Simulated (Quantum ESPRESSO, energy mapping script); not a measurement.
# CrBr2: exchange couplings from total energies (strain in the xy plane -2 %)

Wanted: the magnetic order of CrBr2, its couplings and an estimate of its ordering temperature, by PBE+U (3.5 eV), QE, GBRV.

Main program and level: Quantum ESPRESSO 7.5; PBE with U = 3.5 eV on Cr d, ortho-atomic projectors; plane waves, U on orthogonalised atomic orbitals unless named otherwise, collinear spin, no spin–orbit coupling.

### 1. The starting structure

Symmetry: C2/m, No. 12, monoclinic system. Conventional cell: a = 7.340 Å, b = 3.589 Å, c = 6.505 Å, α = 90.00°, β = 96.29°, γ = 90.00°. Cr has 6 Br at 2.51 to 3.15 Å nearest. Nearest to Br lie 3 Cr at 2.51 to 3.15 Å. Farther neighbours and most contacts between anions are not listed.

As a file:

```cif
data_structure
_symmetry_space_group_name_H-M 'C2/m'
_symmetry_Int_Tables_number 12
_cell_length_a 7.3396
_cell_length_b 3.5889
_cell_length_c 6.5051
_cell_angle_alpha 90.000
_cell_angle_beta 96.287
_cell_angle_gamma 90.000
_cell_volume 170.32
loop_
_atom_site_label
_atom_site_type_symbol
_atom_site_symmetry_multiplicity
_atom_site_Wyckoff_symbol
_atom_site_fract_x
_atom_site_fract_y
_atom_site_fract_z
_atom_site_occupancy
Cr1 Cr 2 a 0.00000 0.00000 0.00000 1
Br1 Br 4 i 0.64577 0.00000 0.23323 1
```

The cell comes from a database of computed structures, and need not be the one that the compound takes in experiment.

This cell differs from the given one by: strain in the xy plane -2 %. Atoms follow the cell and are not relaxed.

The U corrects the self-interaction that lets semilocal functionals spread d and f electrons too far. Its value here is typed, not computed. These runs use Quantum ESPRESSO.

### 2. Order 1: parallel, cell A of 6 atoms

Each cell gets its own parallel run on the same mesh, so that most of the mesh error cancels in the differences.

The potential files are GBRV's for PBE; pw.x takes the functional from them.

pw.in

```
&control
  calculation = 'scf'
  prefix = 'pw'
  outdir = './tmp/'
  pseudo_dir = './pseudo/'
  verbosity = 'low'
/
&system
  ibrav = 0
  nat = 6
  ntyp = 2
  ecutwfc = 45
  ecutrho = 360
  nbnd = 44
  occupations = 'smearing'
  smearing = 'fd'
  degauss = 0.00367493
  nspin = 2
  starting_magnetization(1) = 0.2143
/
&electrons
  conv_thr = 1.5e-08
  electron_maxstep = 120
  mixing_beta = 0.3
  mixing_mode = 'plain'
/
ATOMIC_SPECIES
  Cr 51.9961 Cr.upf
  Br 79.9040 Br.upf
CELL_PARAMETERS angstrom
  3.66977562 -1.79443390 0.00000000
  0.71231006 0.00000000 -6.46594600
  3.66977562 5.38330170 0.00000000
ATOMIC_POSITIONS crystal
  Cr 0.00000000 0.00000000 0.00000000
  Cr 0.50000000 0.00000000 0.50000000
  Br 0.96866100 0.76677200 0.32288700
  Br 0.46866100 0.76677200 0.82288700
  Br 0.53133900 0.23322800 0.17711300
  Br 0.03133900 0.23322800 0.67711300
K_POINTS automatic
  5 4 3 0 0 0
HUBBARD {ortho-atomic}
U Cr-3d 3.5
```

Launch:

```
$ OMP_NUM_THREADS=1 mpirun -n 4 pw.x -nk 4 -in pw.in > pw.out
```

The program printed:

```text
Program PWSCF v.7.5 starts
[...]
unit-cell volume          =    1149.3588 (a.u.)^3
     number of atoms/cell      =            6
[...]
number of electrons       =        56.00
     number of Kohn-Sham states=           44
     kinetic-energy cutoff     =      45.0000  Ry
     charge density cutoff     =     360.0000  Ry
     scf convergence threshold =      1.5E-08
[...]
Exchange-correlation=  SLA  PW   PBX  PBC
[...]
Hubbard projectors: ortho-atomic
     Hubbard parameters of DFT+U (Dudarev formulation) in eV:
[...]
atomic species   magnetization
[...]
2 Sym. Ops., with inversion, found
[...]
number of k points=    31  Fermi-Dirac smearing, width (Ry)=  0.0037
[...]
Number of occupied Hubbard levels =    6.8000
     Atomic wfc used for Hubbard projectors are orthogonalized
[...]
iteration #  1     ecut=    45.00 Ry     beta= 0.30
[...]
Number of occupied Hubbard levels =    8.9470
[...]
total energy              =    -538.43362212 Ry
     estimated scf accuracy    <       0.34289305 Ry
     total magnetization       =     8.00 Bohr mag/cell
     absolute magnetization    =     8.48 Bohr mag/cell
     iteration #  2     ecut=    45.00 Ry     beta= 0.30
[...]
total energy              =    -538.49373072 Ry
     estimated scf accuracy    <       0.07506781 Ry
     total magnetization       =     8.00 Bohr mag/cell
     absolute magnetization    =     8.35 Bohr mag/cell
     iteration #  3     ecut=    45.00 Ry     beta= 0.30
[...]
total energy              =    -538.51365850 Ry
     estimated scf accuracy    <       0.02189606 Ry
     total magnetization       =     8.00 Bohr mag/cell
     absolute magnetization    =     8.43 Bohr mag/cell
     iteration #  4     ecut=    45.00 Ry     beta= 0.30
[...]
total energy              =    -538.52147247 Ry
     estimated scf accuracy    <       0.00718650 Ry
     total magnetization       =     8.00 Bohr mag/cell
     absolute magnetization    =     8.44 Bohr mag/cell
     iteration #  5     ecut=    45.00 Ry     beta= 0.30
[...]
total energy              =    -538.52216009 Ry
     estimated scf accuracy    <       0.00063525 Ry
     total magnetization       =     8.00 Bohr mag/cell
     absolute magnetization    =     8.47 Bohr mag/cell
     iteration #  6     ecut=    45.00 Ry     beta= 0.30
[...]
total energy              =    -538.52230285 Ry
     estimated scf accuracy    <       0.00008371 Ry
     total magnetization       =     8.00 Bohr mag/cell
     absolute magnetization    =     8.48 Bohr mag/cell
     iteration #  7     ecut=    45.00 Ry     beta= 0.30
[...]
total energy              =    -538.52233006 Ry
     estimated scf accuracy    <       0.00001301 Ry
     total magnetization       =     8.00 Bohr mag/cell
     absolute magnetization    =     8.48 Bohr mag/cell
     iteration #  8     ecut=    45.00 Ry     beta= 0.30
[...]
total energy              =    -538.52233560 Ry
     estimated scf accuracy    <       0.00000262 Ry
     total magnetization       =     8.00 Bohr mag/cell
     absolute magnetization    =     8.48 Bohr mag/cell
     iteration #  9     ecut=    45.00 Ry     beta= 0.30
[...]
total energy              =    -538.52233705 Ry
     estimated scf accuracy    <       0.00000120 Ry
     total magnetization       =     8.00 Bohr mag/cell
     absolute magnetization    =     8.48 Bohr mag/cell
     iteration # 10     ecut=    45.00 Ry     beta= 0.30
[...]
total energy              =    -538.52233766 Ry
     estimated scf accuracy    <       0.00000015 Ry
     total magnetization       =     8.00 Bohr mag/cell
     absolute magnetization    =     8.48 Bohr mag/cell
     iteration # 11     ecut=    45.00 Ry     beta= 0.30
[...]
total energy              =    -538.52233794 Ry
     estimated scf accuracy    <       0.00000004 Ry
     total magnetization       =     8.00 Bohr mag/cell
     absolute magnetization    =     8.48 Bohr mag/cell
     iteration # 12     ecut=    45.00 Ry     beta= 0.30
[...]
total energy              =    -538.52233806 Ry
     estimated scf accuracy    <       0.00000002 Ry
     total magnetization       =     8.00 Bohr mag/cell
     absolute magnetization    =     8.48 Bohr mag/cell
     iteration # 13     ecut=    45.00 Ry     beta= 0.30
[...]
Magnetic moment per site  (integrated on atomic sphere of radius R)
     atom   1 (R=0.254)  charge= 12.0555  magn=  3.5674
     atom   2 (R=0.254)  charge= 12.0554  magn=  3.5673
     atom   3 (R=0.254)  charge=  4.7828  magn= -0.0314
     atom   4 (R=0.254)  charge=  4.7828  magn= -0.0314
     atom   5 (R=0.254)  charge=  4.7828  magn= -0.0314
     atom   6 (R=0.254)  charge=  4.7828  magn= -0.0314
[...]
-0.004  0.029 -0.000  0.009  0.000
       0.000 -0.000  0.107 -0.000 -0.054
       0.002  0.009 -0.000  0.031  0.000
      -0.000  0.000 -0.054  0.000  0.051
     Number of occupied Hubbard levels =    8.9081
 ------ SPIN UP ------------
          k = 0.0000 0.0000 0.0000 (  5847 PWs)   bands (ev):
   -67.7938 -67.7931 -39.3016 -39.2868 -39.2862 -39.2842 -38.9347 -38.9346
   -10.8658 -10.2202 -10.1881 -10.0335  -0.9379  -0.8312   0.3702   0.5924
     0.6910   0.9698   1.4065   1.4251   1.7896   2.0331   2.1450   2.1944
     2.1949   2.5063   2.6293   2.7490   2.7851   2.8209   4.0169   4.0497
     6.5644   6.5985   7.7619   8.9147   9.2081   9.3180  11.2500  11.7144
    12.1479  13.6665  13.8970  14.0407
          k = 0.0928 0.1897 0.0102 (  5845 PWs)   bands (ev):
   -67.7937 -67.7933 -39.2979 -39.2905 -39.2857 -39.2847 -38.9347 -38.9346
   -10.7166 -10.3849 -10.1694 -10.0706  -0.5346  -0.3396   0.2360   0.5611
     0.6740   0.8853   1.0491   1.1396   1.4581   1.6921   1.9481   2.3259
     2.3516   2.5440   2.5823   2.7724   2.9128   3.1726   3.8104   3.9232
     6.3052   6.4435   8.8189   9.5661   9.6652   9.7264  11.4078  12.0335
    12.2091  12.6953  13.4094  13.5418
          k = 0.0000 0.0000-0.1579 (  5874 PWs)   bands (ev):
[...]
12.4679  12.8149  13.1265  13.9966
          k = 0.0928 0.1897-0.1477 (  5849 PWs)   bands (ev):
[...]
12.4086  12.5400  13.1296  13.2173
          k =-0.0928-0.1897-0.1682 (  5873 PWs)   bands (ev):
[...]
12.2534  12.8095  13.1829  13.2882
          k = 0.0000 0.0000 0.3159 (  5892 PWs)   bands (ev):
[...]
12.1688  12.6402  13.5045  13.8489
          k = 0.0928 0.1897 0.3261 (  5864 PWs)   bands (ev):
[...]
12.4174  12.6133  13.0391  13.3945
          k = 0.1670-0.1138 0.0184 (  5855 PWs)   bands (ev):
[...]
12.3272  12.9122  13.5007  13.5275
          k = 0.2597 0.0759 0.0286 (  5850 PWs)   bands (ev):
[...]
11.8842  12.3544  12.6039  13.0369
          k = 0.0742-0.3035 0.0082 (  5855 PWs)   bands (ev):
[...]
12.3793  12.6908  12.9475  13.2983
          k = 0.1670-0.1138-0.1395 (  5848 PWs)   bands (ev):
[...]
k = 0.2597 0.0759-0.1293 (  5861 PWs)   bands (ev):
[...]
k = 0.0742-0.3035-0.1498 (  5852 PWs)   bands (ev):
[...]
k = 0.1670-0.1138 0.3343 (  5854 PWs)   bands (ev):
[...]
[... cut ...]
[...]
k = 0.0928 0.1897-0.1477 (  5849 PWs)   bands (ev):
[...]
k =-0.0928-0.1897-0.1682 (  5873 PWs)   bands (ev):
[...]
k = 0.0000 0.0000 0.3159 (  5892 PWs)   bands (ev):
[...]
k = 0.0928 0.1897 0.3261 (  5864 PWs)   bands (ev):
[...]
k = 0.1670-0.1138 0.0184 (  5855 PWs)   bands (ev):
[...]
k = 0.2597 0.0759 0.0286 (  5850 PWs)   bands (ev):
[...]
k = 0.0742-0.3035 0.0082 (  5855 PWs)   bands (ev):
[...]
k = 0.1670-0.1138-0.1395 (  5848 PWs)   bands (ev):
[...]
k = 0.2597 0.0759-0.1293 (  5861 PWs)   bands (ev):
[...]
k = 0.0742-0.3035-0.1498 (  5852 PWs)   bands (ev):
[...]
k = 0.1670-0.1138 0.3343 (  5854 PWs)   bands (ev):
[...]
k = 0.2597 0.0759 0.3445 (  5841 PWs)   bands (ev):
[...]
k = 0.0742-0.3035 0.3241 (  5869 PWs)   bands (ev):
[...]
k = 0.1670-0.1138 0.1763 (  5852 PWs)   bands (ev):
[...]
k = 0.2597 0.0759 0.1866 (  5861 PWs)   bands (ev):
[...]
k = 0.0742-0.3035 0.1661 (  5856 PWs)   bands (ev):
[...]
k = 0.3339-0.2276 0.0368 (  5839 PWs)   bands (ev):
[...]
k = 0.3339-0.2276-0.1212 (  5856 PWs)   bands (ev):
[...]
k = 0.4267-0.0379-0.1109 (  5867 PWs)   bands (ev):
[...]
k = 0.2412-0.4174-0.1314 (  5864 PWs)   bands (ev):
[...]
k = 0.4267-0.0379 0.3629 (  5868 PWs)   bands (ev):
[...]
13.1678  13.4878  13.5479  14.0054
          k = 0.2412-0.4174 0.3425 (  5877 PWs)   bands (ev):
[...]
13.4248  13.4669  13.6380  13.9951
          k = 0.3339-0.2276 0.1947 (  5849 PWs)   bands (ev):
[...]
12.5430  13.6454  13.8652  13.8692
          k = 0.4267-0.0379 0.2050 (  5863 PWs)   bands (ev):
[...]
12.8480  13.2381  13.4826  13.8169
          k = 0.2412-0.4174 0.1845 (  5862 PWs)   bands (ev):
   -63.8399 -63.8395 -35.6658 -35.6534 -35.6451 -35.6423 -34.5068 -34.5044
   -10.3819 -10.2896 -10.2307 -10.0995  -0.0555   0.0523   0.5232   0.5364
     1.1455   1.6570   1.7256   1.7490   1.9935   2.0162   2.0374   2.4383
     8.1080   8.2925   8.5489   8.6733   9.0358   9.1445   9.3637   9.4465
     9.4831   9.8124  10.2760  10.4411  10.5442  11.3848  12.5242  12.8743
    12.9703  13.4047  13.6413  13.7968
     the Fermi energy is     5.0577 ev
!    total energy              =    -538.52233818 Ry
     estimated scf accuracy    <          3.2E-09 Ry
     smearing contrib. (-TS)   =      -0.00000000 Ry
     internal energy E=F+TS    =    -538.52233818 Ry
     The total energy is F=E-TS. E is the sum of the following terms:
     one-electron contribution =    -346.14926937 Ry
     hartree contribution      =     188.82063310 Ry
     xc contribution           =    -150.00450579 Ry
     ewald contribution        =    -231.31366679 Ry
     Hubbard energy            =       0.12447067 Ry
     total magnetization       =     8.00 Bohr mag/cell
     absolute magnetization    =     8.48 Bohr mag/cell
     convergence has been achieved in  13 iterations
=------------------------------------------------------------------------------=
   JOB DONE.
=------------------------------------------------------------------------------=
```

Elapsed: 2.3 min, on 4 MPI ranks of Arm Neoverse V1, shared host; peak memory 1.2 GiB; 9.1 min of CPU time.

Spin moment in the sphere by atom:

```
atom  spin moment in the sphere (μB)
 Cr1                            3.57
 Cr2                            3.57
 Br3                           -0.03
 Br4                           -0.03
 Br5                           -0.03
 Br6                           -0.03
```

The run ends ferromagnetic.

### 3. Compensated +− start in cell A (6 atoms)

This order reverses 2 of the 2 neighbours at 3.59 Å, 2 of the 4 neighbours at 4.08 Å and 2 of the 6 neighbours at 6.51 Å, counted for an average magnetic atom.

Changes to pw.in since step 2:

```diff
@@ -10,6 +10,6 @@
   nat = 6
-  ntyp = 2
+  ntyp = 3
   ecutwfc = 45
   ecutrho = 360
-  nbnd = 44
+  nbnd = 40
   occupations = 'smearing'
@@ -19,2 +19,3 @@
   starting_magnetization(1) = 0.2143
+  starting_magnetization(2) = -0.2143
 /
@@ -27,3 +28,4 @@
 ATOMIC_SPECIES
-  Cr 51.9961 Cr.upf
+  Cr1 51.9961 Cr.upf
+  Cr2 51.9961 Cr.upf
   Br 79.9040 Br.upf
@@ -34,4 +36,4 @@
 ATOMIC_POSITIONS crystal
-  Cr 0.00000000 0.00000000 0.00000000
-  Cr 0.50000000 0.00000000 0.50000000
+  Cr1 0.00000000 0.00000000 0.00000000
+  Cr2 0.50000000 0.00000000 0.50000000
   Br 0.96866100 0.76677200 0.32288700
@@ -43,2 +45,3 @@
 HUBBARD {ortho-atomic}
-U Cr-3d 3.5
+U Cr1-3d 3.5
+U Cr2-3d 3.5
```

The program printed:

```text
[banner, memory and clock lines left out]
Program PWSCF v.7.5 starts
[...]
unit-cell volume          =    1149.3588 (a.u.)^3
     number of atoms/cell      =            6
[...]
number of electrons       =        56.00
     number of Kohn-Sham states=           40
     kinetic-energy cutoff     =      45.0000  Ry
     charge density cutoff     =     360.0000  Ry
     scf convergence threshold =      1.5E-08
[...]
Exchange-correlation=  SLA  PW   PBX  PBC
[...]
Hubbard projectors: ortho-atomic
     Hubbard parameters of DFT+U (Dudarev formulation) in eV:
[...]
atomic species   magnetization
[...]
2 Sym. Ops., with inversion, found
[...]
number of k points=    31  Fermi-Dirac smearing, width (Ry)=  0.0037
[...]
Number of occupied Hubbard levels =    6.8000
     Atomic wfc used for Hubbard projectors are orthogonalized
[...]
iteration #  1     ecut=    45.00 Ry     beta= 0.30
[...]
Number of occupied Hubbard levels =    8.9625
[...]
total energy              =    -538.43743805 Ry
     estimated scf accuracy    <       0.33856351 Ry
     total magnetization       =     0.00 Bohr mag/cell
     absolute magnetization    =     8.35 Bohr mag/cell
     iteration #  2     ecut=    45.00 Ry     beta= 0.30
[...]
total energy              =    -538.49397947 Ry
     estimated scf accuracy    <       0.07658893 Ry
     total magnetization       =    -0.00 Bohr mag/cell
     absolute magnetization    =     8.26 Bohr mag/cell
     iteration #  3     ecut=    45.00 Ry     beta= 0.30
[...]
total energy              =    -538.51388622 Ry
     estimated scf accuracy    <       0.02181473 Ry
     total magnetization       =    -0.00 Bohr mag/cell
     absolute magnetization    =     8.37 Bohr mag/cell
[...]
total energy              =    -538.52359150 Ry
[...]
iteration # 13     ecut=    45.00 Ry     beta= 0.30
[...]
total energy              =    -538.52359159 Ry
     estimated scf accuracy    <       0.00000006 Ry
     total magnetization       =    -0.00 Bohr mag/cell
     absolute magnetization    =     8.41 Bohr mag/cell
     iteration # 14     ecut=    45.00 Ry     beta= 0.30
[...]
Magnetic moment per site  (integrated on atomic sphere of radius R)
     atom   1 (R=0.254)  charge= 12.0542  magn=  3.5533
     atom   2 (R=0.254)  charge= 12.0541  magn= -3.5532
[...]
-10.8514 -10.2344 -10.1989 -10.0403  -0.6748  -0.5335   0.4190   0.8458
     1.0088   1.2670   1.4600   1.9260   2.0670   2.2504   2.3601   2.7429
[...]
k = 0.0928 0.1897 0.0102 (  5845 PWs)   bands (ev):
[...]
k = 0.0000 0.0000-0.1579 (  5874 PWs)   bands (ev):
[...]
k = 0.0928 0.1897-0.1477 (  5849 PWs)   bands (ev):
[...]
k =-0.0928-0.1897-0.1682 (  5873 PWs)   bands (ev):
[...]
k = 0.0000 0.0000 0.3159 (  5892 PWs)   bands (ev):
[...]
k = 0.1670-0.1138 0.0184 (  5855 PWs)   bands (ev):
[...]
k = 0.0742-0.3035 0.0082 (  5855 PWs)   bands (ev):
[...]
k = 0.1670-0.1138-0.1395 (  5848 PWs)   bands (ev):
[...]
k = 0.2597 0.0759-0.1293 (  5861 PWs)   bands (ev):
[...]
k = 0.0742-0.3035-0.1498 (  5852 PWs)   bands (ev):
[...]
[... cut ...]
[...]
------ SPIN DOWN ----------
[...]
k = 0.0000 0.0000-0.1579 (  5874 PWs)   bands (ev):
[...]
k = 0.0928 0.1897-0.1477 (  5849 PWs)   bands (ev):
[...]
k =-0.0928-0.1897-0.1682 (  5873 PWs)   bands (ev):
[...]
k = 0.1670-0.1138 0.0184 (  5855 PWs)   bands (ev):
[...]
k = 0.1670-0.1138-0.1395 (  5848 PWs)   bands (ev):
[...]
k = 0.2597 0.0759-0.1293 (  5861 PWs)   bands (ev):
[...]
k = 0.0742-0.3035-0.1498 (  5852 PWs)   bands (ev):
[...]
k = 0.2597 0.0759 0.3445 (  5841 PWs)   bands (ev):
[...]
k = 0.2597 0.0759 0.1866 (  5861 PWs)   bands (ev):
[...]
k = 0.3339-0.2276-0.1212 (  5856 PWs)   bands (ev):
[...]
k = 0.4267-0.0379-0.1109 (  5867 PWs)   bands (ev):
[...]
k = 0.2412-0.4174-0.1314 (  5864 PWs)   bands (ev):
[...]
k = 0.4267-0.0379 0.2050 (  5863 PWs)   bands (ev):
[...]
k = 0.2412-0.4174 0.1845 (  5862 PWs)   bands (ev):
[...]
2.6395   2.7095   2.8918   3.7156   6.2797   8.4874   8.5669   8.8253
     9.1967   9.4645   9.7751   9.8531  10.3288  11.0357  12.3317  12.5929
     the Fermi energy is     4.9847 ev
!    total energy              =    -538.52359166 Ry
     estimated scf accuracy    <          3.5E-09 Ry
     smearing contrib. (-TS)   =      -0.00000000 Ry
     internal energy E=F+TS    =    -538.52359166 Ry
     The total energy is F=E-TS. E is the sum of the following terms:
     one-electron contribution =    -346.13079451 Ry
     hartree contribution      =     188.79180383 Ry
     xc contribution           =    -149.99735072 Ry
     ewald contribution        =    -231.31366679 Ry
     Hubbard energy            =       0.12641653 Ry
     total magnetization       =    -0.00 Bohr mag/cell
     absolute magnetization    =     8.41 Bohr mag/cell
     convergence has been achieved in  14 iterations
```

Elapsed: 2.2 min, on 4 MPI ranks; peak memory 1.2 GiB.

Spin moment in the sphere by atom:

```
atom  spin moment in the sphere (μB)
 Cr1                            3.55
 Cr2                           -3.55
 Br3                           -0.01
 Br4                            0.01
 Br5                            0.01
 Br6                           -0.01
```

The run ends antiferromagnetic, 8.53 meV a magnetic atom below the parallel order of its cell, a difference that unlike orbital or electronic states can set, not exchange alone.

### 4. Order 3: parallel, cell B of 6 atoms

The parallel order again, as the reference for this cell.

This run holds the same structure in another cell (a 4.085 → 3.589 Å, b 6.505 → 7.333 Å, c 6.515 → 7.340 Å, α 86.5 → 113.8°, β 81.8 → 90.0°, γ 84.4 → 104.2°).

pw.in

```
&control
  calculation = 'scf'
  prefix = 'pw'
  outdir = './tmp/'
  pseudo_dir = './pseudo/'
  verbosity = 'low'
/
&system
  ibrav = 0
  nat = 6
  ntyp = 2
  ecutwfc = 45
  ecutrho = 360
  nbnd = 44
  occupations = 'smearing'
  smearing = 'fd'
  degauss = 0.00367493
  nspin = 2
  starting_magnetization(1) = 0.2143
/
&electrons
  conv_thr = 1.5e-08
  electron_maxstep = 120
  mixing_beta = 0.3
  mixing_mode = 'plain'
/
ATOMIC_SPECIES
  Cr 51.9961 Cr.upf
  Br 79.9040 Br.upf
CELL_PARAMETERS angstrom
  0.00000000 -3.58886780 0.00000000
  -2.95746556 1.79443390 -6.46594600
  7.33955124 0.00000000 0.00000000
ATOMIC_POSITIONS crystal
  Cr 0.00000000 0.00000000 0.00000000
  Cr 0.50000000 0.00000000 0.50000000
  Br 0.88338600 0.76677200 0.52916000
  Br 0.38338600 0.76677200 0.02916000
  Br 0.61661400 0.23322800 0.97084000
  Br 0.11661400 0.23322800 0.47084000
K_POINTS automatic
  6 6 3 0 0 0
HUBBARD {ortho-atomic}
U Cr-3d 3.5
```

The program printed:

```text
[banner, memory and clock lines left out]
Program PWSCF v.7.5 starts
[...]
unit-cell volume          =    1149.3588 (a.u.)^3
     number of atoms/cell      =            6
[...]
number of electrons       =        56.00
     number of Kohn-Sham states=           44
     kinetic-energy cutoff     =      45.0000  Ry
     charge density cutoff     =     360.0000  Ry
[...]
The total energy is F=E-TS. E is the sum of the following terms:
     one-electron contribution =    -346.14877719 Ry
     hartree contribution      =     188.82024111 Ry
     xc contribution           =    -150.00455755 Ry
     ewald contribution        =    -231.31366679 Ry
     Hubbard energy            =       0.12445435 Ry
     total magnetization       =     8.00 Bohr mag/cell
     absolute magnetization    =     8.48 Bohr mag/cell
     convergence has been achieved in  13 iterations
[key lines of the parts left out:]
!    total energy              =    -538.52230607 Ry
the Fermi energy is     5.0769 ev
```

It took 2.2 min on 4 MPI ranks; peak memory 1.2 GiB; 8.6 min of CPU time.

The run ends ferromagnetic. For each magnetic atom its energy differs from the parallel run of the first cell by 0.22 meV, an error that one common reference would have brought in.

(Part 1 of 2 ends here.)

[Logs and program files are shortened in this print: banners, set-up blocks, solver, clock and traceback lines can be left out without a mark of their own.]

[Logs are printed without paths, hosts, clocks, repeated set-up lines and the standing remarks that a program may print on its own settings, such as how far it seeks lower states.]

[Hosts, paths, dates, database ids (printed as entryN), source tags and the programs' standing remarks are cut or masked in the printed files.]

[Where a cell is said to come from a database of computed structures, the database is the Materials Project.]
